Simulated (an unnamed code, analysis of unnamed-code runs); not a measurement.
**Se_As under the (001) surface of Li3As: energy against depth**

Question: does neutral Se_As prefer the (001) surface of Li3As or the inside, and by how much? The same defect is put at one site in each of several layers from the top towards the middle of one slab. Model: a cell of 64 host atoms with 1 As taken out and 1 Se put in.

Method: plane-wave PAW DFT, PBEsol and LDA; a slab with vacuum, neutral defects, in the unnamed code.

Report form: the programs' logs are mostly left out.

### 1. Starting point

The cell holds 64 atoms: 48 Li, 15 As and 1 Se. Cell: a = 8.683 Å, b = 8.683 Å, c = 27.000 Å, α = 90.0°, β = 90.0°, γ = 120.0°. It derives from Li3As (space group P6_3/mmc), repeated 2×2×1. Vacuum lies along c. Nearest the centre at fractional (0.166, 0.333, 0.716): Se16 at 0.00 Å, Li8 at 2.51 Å, Li56 at 2.51 Å, Li24 at 2.51 Å, Li11 at 2.62 Å, Li28 at 2.74 Å, Li44 at 2.74 Å, Li12 at 2.74 Å.

As a file:

```xyz
64
Lattice="8.6829 0.0000 0.0000 -4.3415 7.5197 0.0000 0.0000 0.0000 27.0000" Properties=species:S:1:pos:R:3
Li   -0.0056    0.0062    7.7825
Li   -0.0051    0.0083   11.5551
Li    2.1725    1.2607   10.2778
Li   -0.0135    2.5157    6.5399
Li    0.0029    2.5091    9.0171
Li    2.1647    1.2608   12.8411
Li   -0.0074    0.0026   15.4442
Li   -0.0054   -0.0008   19.2084
Li    2.1677    1.2474   17.9815
Li   -0.0121    2.5064   14.1573
Li    0.0003    2.5131   16.7211
Li    2.1634    1.2542   20.4567
As    2.1646    1.2612    7.6535
As   -0.0058    2.5145   11.5751
As    2.1636    1.2563   15.4227
Se   -0.0047    2.5058   19.3441
Li   -2.1758    3.7649    7.8035
Li   -2.1767    3.7676   11.5691
Li   -0.0099    5.0215   10.2746
Li   -2.1729    6.2687    6.5379
Li   -2.1755    6.2804    9.0123
Li   -0.0043    5.0183   12.8397
Li   -2.1783    3.7632   15.4410
Li   -2.1760    3.7593   19.2071
Li   -0.0081    5.0183   17.9816
Li   -2.1847    6.2714   14.1544
Li   -2.1716    6.2714   16.7176
Li    0.0005    5.0069   20.4567
As   -0.0066    5.0197    7.6519
As   -2.1759    6.2740   11.5711
As   -0.0083    5.0172   15.4228
As   -2.1759    6.2657   19.3416
Li    4.3352    0.0070    7.7893
Li    4.3369    0.0065   11.5671
Li    6.5022    1.2625   10.2735
Li    4.3424    2.5132    6.5394
Li    4.3308    2.5146    9.0148
Li    6.5105    1.2560   12.8364
Li    4.3347    0.0041   15.4226
Li    4.3371   -0.0006   19.2131
Li    6.5038    1.2541   17.9781
Li    4.3429    2.5151   14.1574
Li    4.3296    2.5065   16.7192
Li    6.5099    1.2548   20.4558
As    6.5062    1.2584    7.6517
As    4.3360    2.5139   11.5742
As    6.5058    1.2563   15.4194
As    4.3366    2.5063   19.3425
Li    2.1652    3.7676    7.7790
Li    2.1650    3.7677   11.5572
Li    4.3392    5.0182   10.2736
Li    2.1627    6.2716    6.5400
Li    2.1653    6.2706    9.0159
Li    4.3306    5.0244   12.8358
Li    2.1621    3.7630   15.4204
Li    2.1665    3.7583   19.1971
Li    4.3396    5.0173   17.9760
Li    2.1676    6.2739   14.1556
Li    2.1562    6.2648   16.7190
Li    4.3319    5.0135   20.4527
As    4.3367    5.0195    7.6510
As    2.1655    6.2733   11.5731
As    4.3331    5.0162   15.4184
As    2.1658    6.2657   19.3418
```

The cell's shortest repeat is 8.7 Å.

### 2. The clean slab

The slab is cut stoichiometric, symmetric and without a dipole, at the in-plane lattice of the database's bulk structure, and all its atoms relax. Miller indices refer to pymatgen's conventional standard cell, whose axes can be ordered otherwise than in the space-group symbol.

Contents of slab/input.yaml:

```yaml
crystal:
  lattice:
    - [4.341471, 0.0, 0.0]
    - [-2.170736, 3.759825, 0.0]
    - [0.0, 0.0, 27.0]
  atoms:
    - { symbol: Li, position: [0.0, 0.0, 0.2848442] }
    - { symbol: Li, position: [0.0, 0.0, 0.4282814] }
    - { symbol: Li, position: [0.6666667, 0.3333333, 0.3810088] }
    - { symbol: Li, position: [0.3333333, 0.6666667, 0.2375716] }
    - { symbol: Li, position: [0.3333333, 0.6666667, 0.3321168] }
    - { symbol: Li, position: [0.6666667, 0.3333333, 0.475554] }
    - { symbol: Li, position: [0.0, 0.0, 0.5717186] }
    - { symbol: Li, position: [0.0, 0.0, 0.7151558] }
    - { symbol: Li, position: [0.6666667, 0.3333333, 0.6678832] }
    - { symbol: Li, position: [0.3333333, 0.6666667, 0.524446] }
    - { symbol: Li, position: [0.3333333, 0.6666667, 0.6189912] }
    - { symbol: Li, position: [0.6666667, 0.3333333, 0.7624284] }
    - { symbol: As, position: [0.6666667, 0.3333333, 0.2848442] }
    - { symbol: As, position: [0.3333333, 0.6666667, 0.4282814] }
    - { symbol: As, position: [0.6666667, 0.3333333, 0.5717186] }
    - { symbol: As, position: [0.3333333, 0.6666667, 0.7151558] }
basis:
  ecutwfc: 420
  xc_grid: 2
hamiltonian:
  xc: pbesol
kpoints:
  mp_grid: { grid: [4, 4, 1] }
scf:
  occupations: { method: fermi_dirac, width: 0.01 }
  max_iter: 80
relax:
  f_tol: 0.01
  max_steps: 100
  random_displacement: { amplitude: 0.03, seed: 6738 }
output:
  forces: true
  eigenvalues: true
```

On the command line:

```bash
dft run input.yaml --threads 8 --pin off --max-ram 18841MiB --backend cpu --events-out ev --progress --plain --runs-dir out
```

The job ended after 22 s (8 threads of Intel Xeon Platinum 8259CL at 2.50GHz (Skylake/Cascade Lake), shared host; peak memory 1.3 GiB).

Relaxation path:

| step | energy less that of the first step (eV) | largest force component (eV/Å) |
| --- | --- | --- |
| 1 | 0.0000 | 0.4826 |
| 2 | -0.0514 | 0.2672 |
| 3 | -0.0800 | 0.0100 |
| 4 | -0.0800 | 0.0097 |

The atoms that moved most (Å, from the sites as typed, ahead of the random displacement, the mean shift of all atoms taken out):

| atom | dx | dy | dz | length |
| --- | --- | --- | --- | --- |
| Li4 | -0.003 | 0.007 | 0.126 | 0.126 |
| Li12 | 0.002 | -0.008 | -0.124 | 0.125 |
| Li8 | 0.001 | -0.006 | -0.091 | 0.091 |
| Li1 | -0.001 | 0.006 | 0.090 | 0.091 |
| Li5 | -0.001 | 0.005 | 0.048 | 0.048 |
| Li9 | 0.000 | -0.004 | -0.047 | 0.047 |
| As13 | -0.001 | 0.006 | -0.040 | 0.040 |
| As16 | 0.001 | -0.006 | 0.040 | 0.040 |

The relaxed structure:

```
Li As
1.0
     4.34147    0.00000    0.00000
    -2.17074    3.75982    0.00000
     0.00000    0.00000   27.00000
Li As
12 4
Cartesian
  -0.0068 0.0106 7.7784
  -0.0051 0.0066 11.5593
  2.1652 1.2613 10.2737
  -0.0083 2.5175 6.5372
  -0.0065 2.5160 9.0120
  2.1658 1.2581 12.8387
  -0.0058 0.0021 15.4339
  -0.0050 -0.0013 19.2158
  2.1649 1.2531 17.9829
  -0.0052 2.5103 14.1560
  -0.0052 2.5069 16.7204
  2.1672 1.2493 20.4585
  2.1638 1.2638 7.6482
  -0.0057 2.5132 11.5734
  2.1642 1.2549 15.4212
  -0.0049 2.5050 19.3461
```

With the common shift taken out, atoms move by up to 0.13 Å from the bulk-cut sites, and by up to 0.13 Å along the normal.

On a dense mesh the slab's energy differs by 5 meV an atom, so the sampling is kept; the layers are compared at one sampling, where most of this error should cancel, which was not tested.

### 3. Does the supercell reconstruct?

The clean supercell is relaxed from displaced atoms, since a reconstruction that only the larger cell allows would otherwise be counted to the defect.

Contents of pristine.relax/input.yaml:

```yaml
crystal:
  lattice:
    - [8.682942, 0.0, 0.0]
    - [-4.341472, 7.51965, 0.0]
    - [0.0, 0.0, 27.0]
  atoms:
    - { symbol: Li, position: [-8.43e-05, 0.0014082, 0.28808786] }
    - { symbol: Li, position: [-0.00014885, 0.00087274, 0.42812169] }
    - { symbol: Li, position: [0.33322356, 0.16773315, 0.38050766] }
    - { symbol: Li, position: [0.1664388, 0.33479331, 0.24211779] }
[... 54 atom lines left out ...]
    - { symbol: Li, position: [0.66609125, 0.83338367, 0.61927293] }
    - { symbol: Li, position: [0.83266842, 0.66614108, 0.75772329] }
    - { symbol: As, position: [0.83323506, 0.66806256, 0.28326754] }
    - { symbol: As, position: [0.66644808, 0.83421767, 0.42864337] }
    - { symbol: As, position: [0.83268048, 0.66687696, 0.57115492] }
    - { symbol: As, position: [0.66599456, 0.83312629, 0.71652247] }
basis:
  ecutwfc: 420
  xc_grid: 2
hamiltonian:
  xc: pbesol
kpoints:
  mp_grid: { grid: [2, 2, 1] }
scf:
  occupations: { method: fermi_dirac, width: 0.01 }
  max_iter: 100
output:
  forces: true
relax:
  f_tol: 0.015
  max_steps: 80
  random_displacement: { amplitude: 0.05, seed: 6747 }
```

Run time: 49 s. Hardware: 8 threads; peak memory 8.3 GiB; 5.7 min of CPU time.

Atoms end at most 0.03 Å from the small cell's positions, so the small cell's structure is at least a local minimum.

### 4. The defect, layer by layer

Each layer's defect is relaxed from random displacements. Layer 1 is shown in full.

Contents of layer1_M1.relax/input.yaml:

```yaml
crystal:
  lattice:
    - [8.682942, 0.0, 0.0]
    - [-4.341472, 7.51965, 0.0]
    - [0.0, 0.0, 27.0]
  atoms:
    - { symbol: Li, position: [-0.0002406, 0.00081966, 0.28824173] }
    - { symbol: Li, position: [-3.358e-05, 0.00110762, 0.42796497] }
    - { symbol: Li, position: [0.33402705, 0.1676524, 0.38065775] }
    - { symbol: Li, position: [0.16571299, 0.3345456, 0.24221838] }
    - { symbol: Li, position: [0.16716442, 0.3336711, 0.33396717] }
    - { symbol: Li, position: [0.3331355, 0.16766878, 0.47559803] }
    - { symbol: Li, position: [-0.00067618, 0.00034574, 0.57200564] }
    - { symbol: Li, position: [-0.00067282, -0.0001006, 0.71142191] }
[... 52 atom lines left out ...]
    - { symbol: As, position: [0.83321077, 0.66752236, 0.28337217] }
    - { symbol: As, position: [0.66652049, 0.83425072, 0.42863453] }
    - { symbol: As, position: [0.83257878, 0.66708207, 0.57105077] }
    - { symbol: As, position: [0.66605221, 0.83324457, 0.71636363] }
basis:
  ecutwfc: 420
  xc_grid: 2
hamiltonian:
  xc: pbesol
kpoints:
  mp_grid: { grid: [2, 2, 1] }
magnetization:
  spin_polarized: true
  initial_magnetization: 1
  spin_locking: { lock_magnetization: hard }
scf:
  occupations: { method: fermi_dirac, width: 0.01 }
  max_iter: 80
output:
  forces: true
relax:
  f_tol: 0.03
  max_steps: 90
  random_displacement: { amplitude: 0.05, seed: 6739 }
```

Elapsed: 6.1 min, on 8 threads; peak memory 13 GiB; 44 min of CPU time.

Step by step:

| step | energy less that of the first step (eV) | largest force component (eV/Å) |
| --- | --- | --- |
| 1 | 0.0000 | 0.3993 |
| 2 | -0.3715 | 0.1777 |
| 3 | -0.4301 | 0.1529 |
| 4 | -0.4479 | 0.0248 |
| 5 | -0.4479 | 0.0248 |
| 6 | -0.4522 | 0.0305 |
| 7 | -0.4641 | 0.0649 |
| 8 | -0.4859 | 0.1103 |
| 9 | -0.4975 | 0.1316 |
| 10 | -0.5231 | 0.0377 |
| 11 | -0.5246 | 0.0906 |
| 12 | -0.5293 | 0.0266 |

The atoms that moved most (Å, from the sites as typed, ahead of the random displacement, the mean shift of all atoms taken out):

| atom | dx | dy | dz | length |
| --- | --- | --- | --- | --- |
| Li25 | 0.002 | 0.590 | -0.096 | 0.597 |
| Li41 | -0.509 | -0.291 | -0.093 | 0.594 |
| Li9 | 0.510 | -0.285 | -0.096 | 0.592 |
| Li40 | -0.001 | 0.006 | 0.439 | 0.440 |
| Se16 | -0.003 | 0.005 | 0.285 | 0.285 |
| Li8 | 0.000 | 0.045 | -0.221 | 0.226 |
| Li24 | 0.034 | -0.015 | -0.216 | 0.219 |
| Li56 | -0.036 | -0.014 | -0.206 | 0.210 |

Neighbours of Se16 at the end:

| atom | distance (Å) |
| --- | --- |
| Li24 | 2.547 |
| Li8 | 2.549 |
| Li56 | 2.550 |
| Li44 | 2.574 |
| Li28 | 2.578 |
| Li12 | 2.579 |
| Li11 | 2.809 |
| Li41 | 3.553 |
| Li25 | 3.554 |
| Li9 | 3.557 |

All relaxations:

| layer | depth (Å) | moment (μB) | outcome | structures computed | largest displacement from the input (Å) | time |
| --- | --- | --- | --- | --- | --- | --- |
| 1 | 1.11 | 1 | converged | 12 | 0.60 | 6.1 min |
| 2 | 5.03 | 1 | converged | 9 | 0.37 | 5.1 min |

The relaxation ends 8.3 meV an atom lower than the displaced start, with a largest force component of 0.027 eV/Å.

### 5. Energies and states

Single points on the relaxed structures give the energies, all at one sampling, and show where the defect's states lie.

Contents of layer1_M1.point.pbesol/input.yaml:

```yaml
crystal:
  lattice:
    - [8.682942, 0.0, 0.0]
    - [-4.341472, 7.51965, 0.0]
    - [0.0, 0.0, 27.0]
  atoms:
    - { symbol: Li, position: [-0.00014719, 0.00138291, 0.28883789] }
    - { symbol: Li, position: [-7.369e-05, 0.00146344, 0.4278468] }
[... 5 atom lines left out ...]
    - { symbol: Li, position: [0.00254973, 0.00663457, 0.70337491] }
[... 2 atom lines left out ...]
    - { symbol: Li, position: [0.16637604, 0.33492481, 0.62312198] }
    - { symbol: Li, position: [0.32938902, 0.1715164, 0.75660364] }
[... 3 atom lines left out ...]
    - { symbol: Se, position: [0.16632497, 0.33470423, 0.72715379] }
[... 7 atom lines left out ...]
    - { symbol: Li, position: [0.00248048, 0.49873566, 0.70352212] }
[... 31 atom lines left out ...]
    - { symbol: Li, position: [0.49456075, 0.4986915, 0.70349855] }
[... 7 atom lines left out ...]
    - { symbol: As, position: [0.66677937, 0.83456097, 0.71701503] }
basis:
  ecutwfc: 420
  xc_grid: 2
hamiltonian:
  xc: pbesol
kpoints:
  mp_grid: { grid: [2, 2, 1] }
magnetization:
  spin_polarized: true
  initial_magnetization: 1
  spin_locking: { lock_magnetization: hard }
scf:
  occupations: { method: fermi_dirac, width: 0.01 }
  max_iter: 80
output:
  forces: true
  eigenvalues: true
  eigenstates: { localisation: true }
  populations: true
  write_density: true
  write_potential: true
  volumetric_format: npy
checkpoint:
  write: "../layer1_M1.point.pbesol.run"
  compress: false
  write_wavefunctions: false
  write_every: 100000
```

Run time: 82 s. Hardware: 8 threads; peak memory 14 GiB.

States next to the filling edge at the first k-point, on the run's own zero (eigenstates.tsv). The participation number counts the atoms that a state is spread over, of 64; bands count from 0.

| spin | band | energy (eV) | occupation | participation | largest share on | share |
| --- | --- | --- | --- | --- | --- | --- |
| down | 186 | 0.981 | 1.00 | 17.4 | As15 | 0.11 |
| down | 187 | 0.981 | 1.00 | 17.4 | As31 | 0.11 |
| down | 188 | 1.187 | 1.00 | 23.6 | As30 | 0.08 |
| down | 189 | 1.188 | 1.00 | 23.6 | As14 | 0.08 |
| down | 190 | 1.405 | 1.00 | 13.4 | As29 | 0.13 |
| down | 191 | 1.405 | 1.00 | 13.4 | As13 | 0.13 |
| down | 192 | 2.494 | 0.00 | 26.8 | Li12 | 0.08 |
| down | 193 | 2.727 | 0.00 | 20.3 | Li60 | 0.14 |
| down | 194 | 2.900 | 0.00 | 27.1 | Li24 | 0.11 |
| down | 195 | 2.902 | 0.00 | 27.1 | Li8 | 0.08 |
| down | 196 | 3.053 | 0.00 | 39.4 | Li34 | 0.07 |
| up | 187 | 0.973 | 1.00 | 17.1 | As31 | 0.11 |
| up | 188 | 1.183 | 1.00 | 23.3 | As30 | 0.08 |
| up | 189 | 1.183 | 1.00 | 23.3 | As62 | 0.08 |
| up | 190 | 1.403 | 1.00 | 13.3 | As29 | 0.13 |
| up | 191 | 1.403 | 1.00 | 13.3 | As13 | 0.13 |
| up | 192 | 2.222 | 1.00 | 21.9 | Li39 | 0.09 |
| up | 193 | 2.525 | 0.00 | 18.6 | Li60 | 0.12 |
| up | 194 | 2.801 | 0.00 | 25.5 | Li24 | 0.11 |
| up | 195 | 2.804 | 0.00 | 25.5 | Li8 | 0.09 |
| up | 196 | 2.938 | 0.00 | 36.5 | Li34 | 0.09 |
| up | 197 | 3.033 | 0.00 | 35.5 | Li18 | 0.09 |

Under PBEsol, periodic cell with vacuum at the first k-point of a 2×2×1 Γ-centred mesh, the highest filled state is spin up, spread over 22 of 64 atoms, and the lowest empty one, 0.27 eV above it, is spin down, spread over 27 of 64 atoms.

Löwdin populations of the atoms near the centre, and their excess over far atoms of the same element, which can also hold differences between inequivalent host sites (the log counts sites from 0):

| atom | distance from the centre (Å) | electrons | excess |
| --- | --- | --- | --- |
| Se16 | 0.29 | 17.132 | - |
| Li8 | 2.48 | 2.404 | 0.008 |
| Li56 | 2.49 | 2.404 | 0.008 |
| Li24 | 2.50 | 2.404 | 0.008 |
| Li11 | 2.52 | 2.429 | 0.033 |
| Li12 | 2.67 | 2.320 | -0.076 |
| Li44 | 2.68 | 2.321 | -0.076 |
| Li28 | 2.69 | 2.321 | -0.076 |

The atoms' spheres hold 0.27 of the 1 μB, none over 0.04 μB.

[end of part 1 of 2]

[Logs are printed without paths, hosts, clocks, repeated set-up lines and the standing remarks that a program may print on its own settings, such as how far it seeks lower states.]

[Hosts, paths, dates, database ids (printed as entryN), source tags and the programs' standing remarks are cut or masked in the printed files.]

[Maps of the electrostatic potential energy from the unnamed code leave out the sawtooth potential of an applied field or a dipole correction, so their vacuum need not be flat.]
